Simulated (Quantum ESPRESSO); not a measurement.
## Bands by layer and vacuum level of bilayer T-MgI2

Aim: the bands that angle-resolved photoemission would see on bilayer T-MgI2, and the vacuum level.

Calculated with Quantum ESPRESSO 7.5; DFT, PBEsol, plane waves, ultrasoft GBRV pseudopotentials, scalar-relativistic, in the first sound run; inputs show where later runs differ.

This is a report of a sequence of runs, with most program output left out.

The database entry behind the starting cell has ideal inner coordinates that were not refined, so it need not match the best structure at ambient conditions.

### 1. Starting point

The structure is trigonal, space group P-3m1 (No. 164). Conventional cell: a = 4.140 Å, b = 4.140 Å, c = 6.880 Å, α = 90.00°, β = 90.00°, γ = 120.00°. I has 3 Mg at 2.94 Å nearest. Mg has 6 I at 2.94 Å nearest. Farther neighbours and most contacts between anions are not listed.

### 2. The crystal that the slab is cut from: self-consistent run

The crystal itself, as given and without relaxation, is the reference for what the surface changes.

File scf.in:

```
&control
  calculation = 'scf'
  prefix = 'pes'
  outdir = './tmp'
  pseudo_dir = './pp'
  tprnfor = .true.
  tstress = .true.
/
&system
  ibrav = 0
  nat = 3
  ntyp = 2
  ecutwfc = 40.0
  ecutrho = 200.0
  occupations = 'smearing'
  nbnd = 24
  smearing = 'fd'
  degauss = 0.00147
/
&electrons
  conv_thr = 1.8e-08
  mixing_beta = 0.5
  electron_maxstep = 120
/
ATOMIC_SPECIES
I 126.9045 i_pbesol_v1.uspp.F.UPF
Mg 24.3050 mg_pbesol_v1.4.uspp.F.UPF
CELL_PARAMETERS angstrom
 4.140000000 0.000000000 0.000000000
 -2.070000000 3.585345172 0.000000000
 0.000000000 0.000000000 6.880000000
ATOMIC_POSITIONS crystal
I 0.666666667 0.333333333 0.750000000
I 0.333333333 0.666666667 0.250000000
Mg 0.000000000 0.000000000 0.000000000
K_POINTS automatic
12 12 4 0 0 0
```

The run is started by

```sh
OMP_NUM_THREADS=1 mpirun -n 4 pw.x -nk 4 -in scf.in > scf.out
```

Elapsed: 18 s, on 4 MPI ranks of Arm Neoverse V1, shared host.

This step gave:

```
free energy       : -3477.7143 eV
Fermi energy      : 4.977 eV
pressure          : -0.819 GPa
gap on the k-mesh : 3.434 eV
```

At this level the gap is 3.43 eV on the k-mesh of the self-consistent run, which can miss the band edges.

### 3. The crystal that the slab is cut from: levels for the DOS

The levels for the density of states are solved on the fixed potential, without another SCF cycle.

nscf.in, as its differences from scf.in of step 2:

```diff
@@ -1,3 +1,3 @@
 &control
-  calculation = 'scf'
+  calculation = 'nscf'
   prefix = 'pes'
@@ -5,4 +5,3 @@
   pseudo_dir = './pp'
-  tprnfor = .true.
-  tstress = .true.
+  verbosity = 'high'
 /
@@ -23,2 +22,3 @@
   electron_maxstep = 120
+  diago_full_acc = .true.
 /
@@ -36,2 +36,2 @@
 K_POINTS automatic
-12 12 4 0 0 0
+12 12 6 0 0 0
```

The run is started by

```sh
OMP_NUM_THREADS=1 mpirun -n 4 pw.x -nk 4 -in nscf.in > nscf.out
```

The job ended after 30 s (4 MPI ranks).

Numbers from this step:

* Fermi energy: 4.976 eV

### 4. Projected DOS and spectra

projwfc.x splits the states by atom and shell, which the spectra need, since each shell has its own cross section.

File projwfc.in:

```
&projwfc
  prefix = 'pes'
  outdir = './tmp'
  filpdos = 'pes'
  ngauss = 0
  degauss = 0.00735
  DeltaE = 0.05
  Emin = -25.02
  Emax = 16.98
/
```

The run is started by

```sh
OMP_NUM_THREADS=1 mpirun -n 4 projwfc.x -nk 4 -in projwfc.in > projwfc.out
```

It took 1.4 s on 4 MPI ranks; 5.3 s of CPU time.

This step gave:

| Item | Value |
| --- | --- |
| zero of energy | valence-band maximum |
| gap from the DOS mesh | 3.406 eV |
| share of occupied states in no projected shell | 0.0149 of the occupied states in the window |

The DOS has structure finer than the step of the table below, so its rows give means over 1 eV, whole bins alone (the curve runs from -13.8 to 10.4 eV). Peaks (eV: height): total -11.3: 8.86, -3.2: 3.73, -0.6: 6.96, 7.1: 4.92; I 5p -3.2: 2.81, -0.6: 6.84; I 5s -11.3: 8.7; Mg 3s -11.8: 0.240, -3.3: 0.851, 4.0: 1.09, 4.4: 1.04; Mg 3p* 6.3: 3.27, 7.1: 4.70, 7.6: 3.38, 8.9: 3.30.

* holds the states left over by the projection beside any projected weight of its own. Table of DOS by E, zero at the valence-band maximum; means over each step; values in states/eV/cell:

```csv
E (eV),total,I 5p,I 5s,Mg 3s,Mg 3p*
-13,0,0,0,0,0
-12,1.06,0.0114,0.928,0.114,0.00173
-11,2.94,0.0192,2.88,0.0389,0.00608
-10,0,0,0,0,0
-9,0,0,0,0,0
-8,0,0,0,0,0
-7,0,0,0,0,0
-6,0,0,0,0,0
-5,0,0,0,0,0
-4,0.265,0.200,0.00427,0.0597,0.00122
-3,2.93,2.41,0.0783,0.395,0.0397
-2,2.48,2.37,0.0123,0.0319,0.0685
-1,4.67,4.53,0.0119,0.0248,0.101
0,1.66,1.63,0.00180,0.00176,0.0228
1,0,0,0,0,0
2,0,0,0,0,0
3,0.0553,0.0120,0.00110,0.0333,0.00891
4,1.54,0.378,0.0382,0.829,0.292
5,1.40,0.130,0.0256,0.237,1.01
6,2.89,0.0850,0.00583,0.0652,2.73
7,3.71,0.0949,0.00306,0.0443,3.57
8,2.04,0.0305,0.00149,0.0232,1.99
9,2.77,0.0216,0.00158,0.0318,2.71
```

The spectra weight each projected shell by its atomic cross section (Dirac–Hartree–Slater) and angular factor, for linear light with the analyser at 0° from the polarisation. Broadening, on top of any smearing of the DOS itself: a Gaussian of 0.6 eV and a Lorentzian of 0.2 eV plus 0.08 times the binding energy (full widths). Curves are cut 10 eV under the photon energy, above any shell that the free atom's threshold puts out of reach, or at the lower edge of the window: 10.2 eV at 21.2 eV, 13.8 eV at 100 eV, 13.8 eV at 1253.6 eV, 13.8 eV at 1486.7 eV and 13.8 eV at 9251.7 eV. Dipole terms alone, which is rough above 3 keV; no background, satellites or final-state effects.

Share of each shell in the spectrum's area (%), by photon energy:

```csv
shell,21.2 eV,100 eV,1253.6 eV,1486.7 eV,9251.7 eV
I 5s,0.0,61.9,32.0,32.3,50.1
I 5p,99.7,30.1,66.8,66.7,49.4
Mg 3s,0.3,6.8,1.1,1.0,0.4
```

Cross sections used, in Mb an electron:

```csv
shell,21.2 eV,100 eV,1253.6 eV,1486.7 eV,9251.7 eV
I 5s,-,0.046,0.0013,9.6e-4,2.8e-5
I 5p,1.9,0.024,0.0010,7.5e-4,1.2e-5
Mg 3s,0.12,0.029,2.7e-4,1.8e-4,1.4e-6
```

### 5. Relaxation

System of this step: MgI2. The cell holds 6 atoms: 4 I and 2 Mg. Cell: a = 4.140 Å, b = 4.140 Å, c = 25.320 Å, α = 90.0°, β = 90.0°, γ = 120.0°. It derives from MgI2. How the cell was made: sheets cut from a layered crystal; 2 sheets. Regions: L1, 1 atom (1 I); L2, 1 atom (1 Mg); L3, 1 atom (1 I); rest, 3 atoms (2 I and 1 Mg). Vacuum lies along c.

Levels and vacuum steps follow bond lengths, so the atoms are relaxed first. A dispersion term is on, which sets the spacing of the sheets.

File relax.in:

```
&control
  calculation = 'relax'
  prefix = 'pes'
  outdir = './tmp'
  pseudo_dir = './pp'
  tprnfor = .true.
  nstep = 45
  forc_conv_thr = 0.00117
/
&system
  ibrav = 0
  nat = 6
  ntyp = 2
  ecutwfc = 40.0
  ecutrho = 200.0
  occupations = 'smearing'
  nbnd = 32
  smearing = 'fd'
  degauss = 0.00147
  vdw_corr = 'dft-d3'
  dftd3_version = 4
/
&electrons
  conv_thr = 3.6e-08
  mixing_beta = 0.3
  electron_maxstep = 120
  mixing_mode = 'local-TF'
/
&ions
/
ATOMIC_SPECIES
I 126.9045 i_pbesol_v1.uspp.F.UPF
Mg 24.3050 mg_pbesol_v1.4.uspp.F.UPF
CELL_PARAMETERS angstrom
 4.140000000 0.000000000 0.000000000
 -2.070000000 3.585345172 0.000000000
 0.000000000 0.000000000 25.320000000
ATOMIC_POSITIONS crystal
I 0.333333333 0.666666667 0.703791469
Mg 0.000000000 0.000000000 0.635860979
I 0.666666667 0.333333333 0.567930490
I 0.333333333 0.666666667 0.432069510
Mg 0.000000000 0.000000000 0.364139021
I 0.666666667 0.333333333 0.296208531
K_POINTS automatic
6 6 1 0 0 0
```

The run is started by

```sh
OMP_NUM_THREADS=1 mpirun -n 4 pw.x -nk 4 -in relax.in > relax.out
```

Wall time 7.9 min (4 MPI ranks).

The steps of the relaxation:

```csv
step,energy less that of the first step (eV),largest force (eV/Å)
1,0.0000,0.3234
2,-0.0071,0.2955
3,-0.0140,0.2637
4,-0.0228,0.2168
5,-0.0321,0.1456
6,-0.0382,0.0383
7,-0.0384,0.0355
8,-0.0386,0.0440
9,-0.0389,0.0505
10,-0.0394,0.0575
11,-0.0403,0.0654
12,-0.0416,0.0741
13,-0.0435,0.0834
14,-0.0464,0.0914
15,-0.0500,0.0924
16,-0.0529,0.0705
17,-0.0536,0.0555
18,-0.0544,0.0265
```

The atoms that moved most (Å):

```csv
atom,dx,dy,dz,length
I1,0.000,0.000,-0.243,0.243
I6,0.000,0.000,0.243,0.243
Mg2,0.000,0.000,-0.170,0.170
Mg5,0.000,0.000,0.170,0.170
I4,0.000,0.000,0.093,0.093
I3,0.000,0.000,-0.093,0.093
```

The relaxed structure:

```xyz
6
Lattice="4.1400 0.0000 0.0000 -2.0700 3.5853 0.0000 0.0000 0.0000 25.3200" Properties=species:S:1:pos:R:3
I     0.0000    2.3902   17.5768
Mg    0.0000    0.0000   15.9296
I     2.0700    1.1951   14.2867
I     0.0000    2.3902   11.0333
Mg    0.0000    0.0000    9.3904
I     2.0700    1.1951    7.7432
```

Numbers from this step:

* free energy: -6956.8361 eV
* Fermi energy: 1.726 eV
* gap on the k-mesh: 3.610 eV

The relaxation ends 9.1 meV an atom lower, with a largest force of 0.026 eV/Å.

### 6. Self-consistent run

The self-consistent run comes first.

File scf.in:

```
&control
  calculation = 'scf'
  prefix = 'pes'
  outdir = './tmp'
  pseudo_dir = './pp'
  tprnfor = .true.
/
&system
  ibrav = 0
  nat = 6
  ntyp = 2
  ecutwfc = 40.0
  ecutrho = 200.0
  occupations = 'smearing'
  nbnd = 36
  smearing = 'fd'
  degauss = 0.00147
/
&electrons
  conv_thr = 3.6e-08
  mixing_beta = 0.3
  electron_maxstep = 120
  mixing_mode = 'local-TF'
/
ATOMIC_SPECIES
I 126.9045 i_pbesol_v1.uspp.F.UPF
Mg 24.3050 mg_pbesol_v1.4.uspp.F.UPF
CELL_PARAMETERS angstrom
 4.139999900 0.000000000 0.000000000
 -2.069999950 3.585343410 0.000000000
 0.000000000 0.000000000 25.319999250
ATOMIC_POSITIONS crystal
I 0.333333330 0.666666670 0.694186090
Mg 0.000000000 0.000000000 0.629130570
I 0.666666670 0.333333330 0.564243990
I 0.333333330 0.666666670 0.435756010
Mg 0.000000000 0.000000000 0.370869430
I 0.666666670 0.333333330 0.305813910
K_POINTS automatic
6 6 1 0 0 0
```

The run is started by

```sh
OMP_NUM_THREADS=1 mpirun -n 4 pw.x -nk 4 -in scf.in > scf.out
```

Elapsed: 36 s, on 4 MPI ranks.

Numbers from this step:

```yaml
free_energy: -6955.4141 eV
fermi_energy: -0.3406 eV
```

### 7. Planar potential and vacuum level

pp.x writes the bare plus Hartree potential and average.x takes its planar mean, whose flat part in the vacuum is the vacuum level.

File pp.in:

```
&inputpp
  prefix = 'pes'
  outdir = './tmp'
  filplot = 'v.dat'
  plot_num = 11
/
```

File average.in:

```
1
v.dat
1.0
400
3
3.779
```

The run is started by

```sh
OMP_NUM_THREADS=1 pp.x -in pp.in > pp.out
OMP_NUM_THREADS=1 average.x < average.in > average.out
```

Run time: 2.6 s. Hardware: 1 MPI rank.

This step gave:

| Quantity | Value |
| --- | --- |
| ionisation potential, upper face | 6.412 eV |
| upper vacuum level less the lowest empty level (Kohn–Sham affinity) | 2.801 eV |
| ionisation potential, lower face | 6.412 eV |

From the valence-band maximum. The planar mean, electrostatic potential by z:

```csv
z (Å),"planar mean, electrostatic potential (eV)"
0.0,6.41
0.5,6.41
1.0,6.41
1.5,6.41
2.0,6.41
2.5,6.41
3.0,6.41
3.5,6.41
4.0,6.41
4.5,6.41
5.0,6.40
5.5,6.35
6.0,6.11
6.5,5.07
7.0,0.0919
7.5,-9.02
8.0,-9.49
8.5,-2.35
9.0,-1.91
9.5,-3.86
10.0,-0.780
10.5,-5.64
11.0,-10.9
11.5,-5.33
12.0,3.24
12.5,5.49
13.0,5.11
13.5,0.811
14.0,-8.45
14.5,-9.98
15.0,-2.93
15.5,-1.64
16.0,-3.97
16.5,-0.834
17.0,-4.91
17.5,-10.8
18.0,-6.12
18.5,2.81
19.0,5.63
19.5,6.24
20.0,6.37
20.5,6.40
21.0,6.41
21.5,6.41
22.0,6.41
22.5,6.41
23.0,6.41
23.5,6.41
24.0,6.41
24.5,6.41
25.0,6.41
```

### 8. Bands by layer

The bands are solved at chosen points on the fixed potential, and their plane-wave coefficients give each state's share by layer.

bands.in, as its differences from scf.in of step 6:

```diff
@@ -1,3 +1,3 @@
 &control
-  calculation = 'scf'
+  calculation = 'bands'
   prefix = 'pes'
@@ -5,3 +5,3 @@
   pseudo_dir = './pp'
-  tprnfor = .true.
+  verbosity = 'high'
 /
@@ -23,2 +23,3 @@
   mixing_mode = 'local-TF'
+  diago_full_acc = .true.
 /
@@ -38,3 +39,12 @@
 I 0.666666670 0.333333330 0.305813910
-K_POINTS automatic
-6 6 1 0 0 0
+K_POINTS crystal
+48
+ 0.33333333 0.33333333 0.00000000 1
+ 0.31666667 0.31666667 0.00000000 1
+ 0.30000000 0.30000000 0.00000000 1
+ 0.28333333 0.28333333 0.00000000 1
+ 0.26666667 0.26666667 0.00000000 1
+ 0.25000000 0.25000000 0.00000000 1
+ ! [... 40 more points ...]
+ 0.36666667 0.26666667 0.00000000 1
+ 0.35000000 0.30000000 0.00000000 1
```

The run is started by

```sh
OMP_NUM_THREADS=1 mpirun -n 4 pw.x -nk 4 -in bands.in > bands.out
```

Run time: 1.9 min. Hardware: 4 MPI ranks.

A(k,E), total over k along the path and E. Zero: valence-band maximum.

Ten even steps from '0' (0.0 eV⁻¹) to '9' (9.0 eV⁻¹), each cell a mean:
```
321333568543333432223233345333
000000001330002333333322330000
111223333324443232100000000111
111100000012221001222000023211
000000000000000000001233310000
000000000000000000000000000000
000000000000000000000000000000
000000000000000000000000000000
000000000000000000000000000000
000000000000000000000000000000
000001123568996544311000000000
433444677787669865566666654334
323455324421112344444544433333
233333342000000022222121245332
554423300000000001221000001455
533343332211111123343333333235
222100000011111100002333333322
000000000000000000000000000000
000000000000000000000000000000
000000000000000000000000000000
000000000000000000000000000000
000000000000000000000000000000
```
Columns: k along the path (Å⁻¹) from 0 to 2.39; rows upwards: E (eV) from -6.80 to 6.23.

A(k,E), top over k along the path and E. Zero: valence-band maximum.

Ten even steps from '_' (0.00 eV⁻¹) to '@' (2.72 eV⁻¹), each cell a mean:
```
----::--====**##%%++==--------==--::::::------======++==----
________________..--::______::--------------------::________
::::::::--==----------======--------..________________..::::
::......____________..::::::..____..::--::________::--::..::
________________________________________..----====..________
____________________________________________________________
____________________________________________________________
____________________________________________________________
____________________________________________________________
____________________________________________________________
__________......--++**%%@@@@**++==--::....__________________
------==----********%%**++**%%%%++++++************++==------
------++**++--::++++::......::--==========++++++++==--------
::--------====++::______________::----::::..::..::==++----::
++++++==----::______________________::::..__________..==++++
==------==--------::::::::::::::------==--------------::--==
::::::..____________............________::--------------::::
____________________________________________________________
____________________________________________________________
____________________________________________________________
____________________________________________________________
____________________________________________________________
```
Columns: k along the path (Å⁻¹) from 0 to 2.39; rows upwards: E (eV) from -6.80 to 6.23.

A(k,E), middle over k along the path and E. Zero: valence-band maximum.

Ten even steps from '0' (0.00 eV⁻¹) to '9' (3.54 eV⁻¹), each cell a mean:
```
221222345210000110112222234322
000000000320002322322222331000
011122222224442222000111000010
111100000011111000121000012111
000000000000000000001222210000
000000000000000000000000000000
000000000000000000000000000000
000000000000000000000000000000
000000000000000000000000000000
000000000000000000000000000000
000001224579996644321000000000
434444577788789965456667654334
222454324421112334444544432222
234333233000000022212122255332
444323310000000001311000001554
533453332111111122343233322235
222100000011111100002433333322
000000000000000000000000000000
000000000000000000000000000000
000000000000000000000000000000
000000000000000000000000000000
000000000000000000000000000000
```
Columns: k along the path (Å⁻¹) from 0 to 2.39; rows upwards: E (eV) from -6.80 to 6.23.

Peaks of A(k,E) at the labelled points: for each region the eleven nearest the zero at most, each over 6 % of that point's highest, and the highest may be left out; weight and spread sum the levels within three half widths or 0.3 eV, so near peaks share levels. Peaks of the spectral function, the first 40 of 97 rows:

```csv
point,weight on,E (eV),A (1/eV),weight near the peak,rms spread of levels (eV)
K,total,-3.34,7.18,2,0.074
K,total,-3.2,7.179,2,0.074
K,total,-2.76,13.19,2,0
K,total,-2.44,13.33,2,0
K,total,-2.14,7.04,2,0.123
K,total,-1.88,6.607,2,0.123
K,total,-1.04,12.6,2,0
K,total,-0.54,12.78,2,0
K,total,4.16,6.418,1,0
K,total,4.8,6.427,1,0
K,total,6.14,12.46,2,0
K,top,-3.34,2.04,0.622,0.074
K,top,-3.2,2.408,0.622,0.074
K,top,-2.76,3.384,0.506,0
K,top,-2.44,4.871,0.739,0
K,top,-2.14,2.184,0.571,0.122
K,top,-1.88,1.758,0.571,0.122
K,top,-1.04,4.362,0.694,0
K,top,-0.54,3.675,0.574,0
K,top,4.16,2.158,0.336,0
K,top,4.8,2.462,0.384,0
K,top,6.14,4.304,0.691,0
K,middle,-3.34,3.1,0.756,0.073
K,middle,-3.2,2.363,0.756,0.073
K,middle,-2.76,6.424,0.989,0
K,middle,-2.44,3.591,0.522,0
K,middle,-2.14,2.672,0.857,0.122
K,middle,-1.88,3.091,0.857,0.122
K,middle,-1.04,3.88,0.612,0
K,middle,-0.54,5.424,0.852,0
K,middle,4.16,2.102,0.328,0
K,middle,4.8,1.501,0.233,0
K,middle,6.14,3.837,0.616,0
Γ,total,-3.42,6.366,1,0
Γ,total,-2.84,6.263,1,0
Γ,total,-1.06,6.586,1,0
Γ,total,-0.4,16.19,5,0.099
Γ,total,-0.32,16.43,7,0.136
Γ,total,-0.08,19.93,7,0.121
Γ,total,3.92,6.373,1,0
```

(Part 1 of 2 ends here.)

[Logs are printed without paths, hosts, clocks, repeated set-up lines and the standing remarks that a program may print on its own settings, such as how far it seeks lower states.]

[Hosts, paths, dates, database ids (printed as entryN), source tags and the programs' standing remarks are cut or masked in the printed files.]

[Maps of the electrostatic potential energy from the unnamed code leave out the sawtooth potential of an applied field or a dipole correction, so their vacuum need not be flat; work functions include it.]
